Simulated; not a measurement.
# Charge state −2 of Al_H in AlH3 (R-3c), part 2 of 3

How does the lattice of AlH3 (R-3c) respond to Al_H at charge −2, and which states lie at the filling edge? The model is a cell of 64 host atoms with 1 H taken out and 1 Al put in.

Plane-wave PAW DFT, r2SCAN; relaxation and single points of a defect supercell at fixed charge in a uniform background.

So far. Step 2 (Relaxing the atoms, r2SCAN): After 100 cycles the residual stands at 0.011, against 0.012 at cycle 51 and a least value of 0.011. The cap of 100 cycles in the input ended the loop.

## 3. Relaxation

Level of this step: plane-wave PAW DFT, r2SCAN; relaxation of all atoms of a defect supercell at fixed charge in a uniform background.

Each atom starts 0.05 Å or so off its site in a random direction: a symmetric start keeps its symmetry, and would miss off-centre moves and Jahn–Teller distortions. Forces are taken at the zone centre alone. The cell holds 2 electrons more than the neutral one, with a uniform background that keeps it neutral on the whole.

The mend: a small smearing, so that levels that cross can share an electron.

qm2.relax_smeared/input.yaml reads:

```yaml
crystal:
  lattice:
    - [2.21641367, 1.27964705, 3.92043063]
    - [-2.21641367, 1.27964705, 3.92043063]
    - [0.0, -2.55929405, 3.92043065]
  atoms:
    - { symbol: Al, position: [0.5, 0.5, 0.5] }
    - { symbol: Al, position: [0.0, 0.0, 0.0] }
    - { symbol: H, position: [0.37732822, 0.75, 0.12267178] }
    - { symbol: H, position: [0.75, 0.12267178, 0.37732822] }
    - { symbol: H, position: [0.87732822, 0.62267178, 0.25] }
    - { symbol: H, position: [0.25, 0.87732822, 0.62267178] }
    - { symbol: H, position: [0.62267178, 0.25, 0.87732822] }
    - { symbol: H, position: [0.12267178, 0.37732822, 0.75] }
  supercell: [2, 2, 2]
  defects: [{ substitution: { at: 27, symbol: Al } }]
total_charge: -2
basis:
  ecutwfc: 500
  xc_grid: 2
hamiltonian:
  xc: r2scan
kpoints:
  mp_grid: { grid: [1, 1, 1] }
scf:
  occupations: { method: fermi_dirac, width: 0.01 }
  max_iter: 100
output:
  forces: true
  charged_corrections:
    epsilon: [4.62, 4.62, 4.82]
    static_epsilon: [11.29, 11.29, 13.67]
relax:
  f_tol: 0.02
  max_steps: 80
  random_displacement: { amplitude: 0.05, seed: 7286 }
checkpoint:
  write: "../qm2.relax_smeared.run"
  compress: false
  write_wavefunctions: true
  write_every: 100000
```

Command:

```bash
$ dft run input.yaml --threads 2 --pin off --max-ram 3768MiB --backend cpu --events-out ev --progress --plain --runs-dir out
```

Numbers of over 12 decimals in the logs are rounded to 6 here.

Output:

```text
[...]
Crystal: 64 atoms, lattice volume = 533.723 Å³
Basis set: ecut = 500 eV, 13541 PW (Γ), exchange–correlation on 144×144×144 points (8 copies of the dense FFT grid, shifted against one another)
Bands: 114, of which v1, the nominal top of the filled ones, is band 50 counted from 1 (49 counted from 0)
Symmetry: 1 space group operations
k-points: 1
[...]
SCF iter   1: F=—  HF=-9914.314531 eV  |F-HF|=—  |Δ(HF+E_count)|=         —  Δρ=8.93e-3  dr2=1.30e0  dr2_τ=3.33e-1  ethr=1.77e-3  ⟨swp⟩=6.0  Hψ=579  notcnv=0  defer=49
[...]
SCF iter  10: F=-9914.200413 eV  HF=-9914.200414 eV  |F-HF|=7.30e-7  |Δ(HF+E_count)|=   9.81e-7  Δρ=9.43e-6  dr2=1.18e-6  dr2_τ=2.18e-9  ethr=1.00e-8  ⟨swp⟩=4.0  Hψ=247  notcnv=0
SCF 1 converged in 10 iterations: F = -9914.200413 eV  dr2 = 1.18e-6
[...]
relax step   1: F+E_penalty+E_count = -9914.20041329 eV  Δ(F+E_penalty+E_count) = +0.000e0 eV  max|allowed force component| = 1.635e1 eV/Å  Δτ_max = 0.0000 Å  (10 SCF iters, dr2 threshold 1.00e-5 eV, accepted)
[... the SCF cycles and remarks between the steps are left out from here to the last step ...]
relax step   2: F+E_penalty+E_count = -9921.43920814 eV  Δ(F+E_penalty+E_count) = -7.239e0 eV  max|allowed force component| = 7.099e0 eV/Å  Δτ_max = 0.1949 Å  (8 SCF iters, dr2 threshold 1.00e-4 eV, accepted)
relax step   3: F+E_penalty+E_count = -9924.45550650 eV  Δ(F+E_penalty+E_count) = -3.016e0 eV  max|allowed force component| = 2.495e0 eV/Å  Δτ_max = 0.1948 Å  (6 SCF iters, dr2 threshold 1.00e-4 eV, accepted)
relax step   4: F+E_penalty+E_count = -9925.54669360 eV  Δ(F+E_penalty+E_count) = -1.091e0 eV  max|allowed force component| = 1.469e0 eV/Å  Δτ_max = 0.1995 Å  (5 SCF iters, dr2 threshold 1.00e-4 eV, accepted)
relax step   5: F+E_penalty+E_count = -9926.25264729 eV  Δ(F+E_penalty+E_count) = -7.060e-1 eV  max|allowed force component| = 1.020e0 eV/Å  Δτ_max = 0.2000 Å  (5 SCF iters, dr2 threshold 1.00e-4 eV, accepted)
relax step   6: F+E_penalty+E_count = -9926.78216483 eV  Δ(F+E_penalty+E_count) = -5.295e-1 eV  max|allowed force component| = 4.665e-1 eV/Å  Δτ_max = 0.1947 Å  (5 SCF iters, dr2 threshold 1.00e-4 eV, accepted)
relax step   7: F+E_penalty+E_count = -9927.11319678 eV  Δ(F+E_penalty+E_count) = -3.310e-1 eV  max|allowed force component| = 3.105e-1 eV/Å  Δτ_max = 0.1982 Å  (5 SCF iters, dr2 threshold 4.55e-5 eV, accepted)
relax step   8: F+E_penalty+E_count = -9927.26269851 eV  Δ(F+E_penalty+E_count) = -1.495e-1 eV  max|allowed force component| = 5.097e-1 eV/Å  Δτ_max = 0.1721 Å  (5 SCF iters, dr2 threshold 2.02e-5 eV, accepted)
relax step   9: F+E_penalty+E_count = -9927.40247061 eV  Δ(F+E_penalty+E_count) = -1.398e-1 eV  max|allowed force component| = 2.713e-1 eV/Å  Δτ_max = 0.1963 Å  (5 SCF iters, dr2 threshold 1.00e-4 eV, accepted)
relax step  10: F+E_penalty+E_count = -9927.52943997 eV  Δ(F+E_penalty+E_count) = -1.270e-1 eV  max|allowed force component| = 3.336e-1 eV/Å  Δτ_max = 0.1334 Å  (5 SCF iters, dr2 threshold 2.09e-5 eV, accepted)
relax step  11: F+E_penalty+E_count = -9927.61755794 eV  Δ(F+E_penalty+E_count) = -8.812e-2 eV  max|allowed force component| = 4.473e-1 eV/Å  Δτ_max = 0.2000 Å  (6 SCF iters, dr2 threshold 3.15e-5 eV, accepted)
relax step  12: F+E_penalty+E_count = -9927.65822753 eV  Δ(F+E_penalty+E_count) = -4.067e-2 eV  max|allowed force component| = 2.119e-1 eV/Å  Δτ_max = 0.1032 Å  (4 SCF iters, dr2 threshold 1.00e-4 eV, accepted)
relax step  13: F+E_penalty+E_count = -9927.52855865 eV  Δ(F+E_penalty+E_count) = +1.297e-1 eV  max|allowed force component| = 9.542e-1 eV/Å  Δτ_max = 0.2000 Å  (5 SCF iters, dr2 threshold 1.01e-5 eV, rejected (line search))
relax step  14: F+E_penalty+E_count = -9927.67367935 eV  Δ(F+E_penalty+E_count) = -1.545e-2 eV  max|allowed force component| = 5.087e-2 eV/Å  Δτ_max = 0.0530 Å  (7 SCF iters, accepted)
relax step  15: F+E_penalty+E_count = -9927.67461296 eV  Δ(F+E_penalty+E_count) = -9.336e-4 eV  max|allowed force component| = 2.993e-2 eV/Å  Δτ_max = 0.0157 Å  (5 SCF iters, accepted)
SCF iter   1: F=—  HF=-9927.674755 eV  |F-HF|=—  |Δ(HF+E_count)|=         —  Δρ=2.19e-4  dr2=2.00e-4  dr2_τ=1.19e-5  ethr=1.91e-6  ⟨swp⟩=4.0  Hψ=243  notcnv=0  defer=59
[...]
SCF iter   4: F=-9927.674823 eV  HF=-9927.674822 eV  |F-HF|=2.60e-8  |Δ(HF+E_count)|=   1.59e-7  Δρ=2.63e-6  dr2=3.68e-8  dr2_τ=6.13e-10  ethr=1.00e-10  ⟨swp⟩=4.0  Hψ=267  notcnv=0
SCF 16 converged in 4 iterations: F = -9927.674823 eV  dr2 = 3.68e-8
relax step  16: F+E_penalty+E_count = -9927.67482252 eV  Δ(F+E_penalty+E_count) = -2.096e-4 eV  max|allowed force component| = 7.161e-3 eV/Å  Δτ_max = 0.0052 Å  (4 SCF iters, accepted)
NSCF: frozen V_eff on 1 k-points
the band table was solved once a step of the walk had ended and its energy, with any forces and stress, was formed, with the checks that follow a solve (707 applications of the Hamiltonian). They found nothing against the state; [...]
iter 1 solved again at ethr=3.68e-11 eV; its pass at ethr=3.10e-3 eV (dr2=3.68e-8 eV) is discarded
[...]
SCF iter   2: F=-9927.674823 eV  HF=-9927.674823 eV  |F-HF|=1.10e-8  |Δ(HF+E_count)|=   2.35e-8  Δρ=1.59e-6  dr2=1.19e-8  dr2_τ=2.00e-10  ethr=3.68e-11  ⟨swp⟩=3.0  Hψ=217  notcnv=0
SCF 17 converged in 2 iterations: F = -9927.674823 eV  dr2 = 1.19e-8
[...]
SCF converged after 2 iterations
Free energy (F): -9927.674823 eV
[...]
Internal energy: -9927.674823 eV  (E = F + TS)
E sigma→0 (E₀):  -9927.674823 eV
Fermi energy:    4.641242 eV
[...]
--- Forces (eV/Å), atoms counted from 1 ---
  atom   1  Al     0.00052817    -0.00342760     0.00052401
  atom   2  Al    -0.00074456     0.00077346    -0.00194799
  [... 10 atoms left out ...]
  atom  13  H     -0.00071611     0.00025043    -0.00169344
  [... 9 atoms left out ...]
  atom  23  H      0.00101442     0.00037013     0.00257865
  [... 1 atom left out ...]
  atom  25  Al     0.00214476     0.00335354    -0.00469229
  [... 1 atom left out ...]
  atom  27  H      0.00227404    -0.00154330     0.00160043
  atom  28  Al    -0.00447251    -0.00667681     0.00713990
  atom  29  H     -0.00007032     0.00221943     0.00174733
  [... 1 atom left out ...]
  atom  31  H      0.00274915    -0.00215609     0.00225491
  atom  32  H     -0.00150941    -0.00092920    -0.00093673
  [... 10 atoms left out ...]
  atom  43  H      0.00079377    -0.00016112    -0.00027572
  [... 14 atoms left out ...]
  atom  58  Al    -0.00562808    -0.00247540    -0.00170989
  [... 6 atoms left out ...]
  max |Σ_I F_I| component: 1.21e-3 eV/Å
--- Charged-cell corrections in eV (Makov–Payne, q = -2.000 e, ε = [11.290, 11.290, 13.670]) ---
  F (periodic)     = -9927.674823  (uncorrected; the corrections below are reported, never added to it)
  E_corr1          = +0.852150  (monopole, q²α_M/2ε̄L, of the cell on which ε is isotropic)
  F Makov-Payne    = -9926.822673  (F + E_corr1; no measured alignment; for a localised charge, not one spread in a band: unchecked)
  no potential alignment in this run, which stands beside a crystal: run the host's input off dft write-host-input, and read the two finished runs by dft place-levels (neither reads a slab, a wire or a sheet, whose cell leaves a vacuum)
--- Band table (eV) ---
[...]
--- Relaxed structure (16 steps of the walk, 15 accepted, 0 SCFs on fresh bases) ---
  F+E_penalty+E_count = -9927.67482252 eV   max|allowed force component| = 7.161e-3 eV/Å
  atoms:
    - { symbol: Al, position: [0.244644, 0.249419, 0.259822] }
    - { symbol: Al, position: [-0.006844, 0.013147, -0.012263] }
    [... 10 atoms left out ...]
    - { symbol: H, position: [0.452182, 0.290660, 0.624606] }
    [... 9 atoms left out ...]
    - { symbol: H, position: [0.328412, 0.620827, 0.442952] }
    [... 1 atom left out ...]
    - { symbol: Al, position: [0.239467, 0.747473, 0.766506] }
    [... 1 atom left out ...]
    - { symbol: H, position: [0.189492, 0.865164, 0.566309] }
    - { symbol: Al, position: [0.450915, 0.418079, 0.807690] }
    - { symbol: H, position: [0.437644, 0.801112, 0.630931] }
    [... 1 atom left out ...]
    - { symbol: H, position: [0.273666, 0.660409, 0.977967] }
    - { symbol: H, position: [0.044475, 0.697925, 0.881515] }
    [... 10 atoms left out ...]
    - { symbol: H, position: [0.799732, 0.368427, 0.440489] }
    [... 14 atoms left out ...]
    - { symbol: Al, position: [0.546606, 0.482269, 0.479552] }
    [... 6 atoms left out ...]
```

Wall time 3 min (2 threads of Intel Xeon Platinum 8259CL at 2.50GHz (Skylake/Cascade Lake), shared host); peak memory 0.88 GiB; 5.5 min of CPU time.

Step by step:

```
step  energy less that of the first step (eV)  largest force component (eV/Å)
   1                                   0.0000                         16.3456
   2                                  -7.2388                          7.0990
   3                                 -10.2551                          2.4955
   4                                 -11.3463                          1.4686
   5                                 -12.0522                          1.0195
   6                                 -12.5818                          0.4665
   7                                 -12.9128                          0.3105
   8                                 -13.0623                          0.5097
   9                                 -13.2021                          0.2713
  10                                 -13.3290                          0.3336
  11                                 -13.4171                          0.4473
  12                                 -13.4578                          0.2119
  13                                 -13.3281                          0.9542
  14                                 -13.4733                          0.0509
  15                                 -13.4742                          0.0299
  16                                 -13.4744                          0.0072
```

Relaxation step 13 was tried and not accepted.

The atoms that moved most (Å, from the sites as typed, ahead of the random displacement, the mean shift of all atoms taken out):

```
atom      dx      dy      dz  length
Al28   0.963  -0.781   0.397   1.303
 H43   0.513   0.886  -0.136   1.033
Al41   0.075   0.598  -0.190   0.631
 H31  -0.332  -0.207   0.283   0.483
Al58   0.277   0.179   0.058   0.335
 H47  -0.044   0.273  -0.109   0.297
 H46  -0.218  -0.147   0.072   0.272
Al50  -0.213  -0.101   0.114   0.262
```

The largest force component ends at 0.0072 eV/Å, within the tolerance of 0.02 eV/Å. The energy fell by 13.47 eV, counted from the randomly displaced start.

Neighbours of Al28 at the end:

```
atom  distance (Å)
 H48         1.654
 H46         1.733
  H3         2.283
Al58         2.474
Al41         2.510
Al25         2.524
  H5         2.552
 H13         2.565
```

(Part 2 of 3 ends here.)

[Logs are printed without paths, hosts, clocks, repeated set-up lines and the standing remarks that a program may print on its own settings, such as how far it seeks lower states.]

[Hosts, paths, dates, database ids (printed as entryN), source tags and the programs' standing remarks are cut or masked in the printed files.]

[A defect's name tells the site on which it was built; relaxed atoms can leave that site.]

[For some hosts the program warned that the k-mesh of the response run may be too coarse for force constants and the static dielectric constant; such warnings are not shown here.]
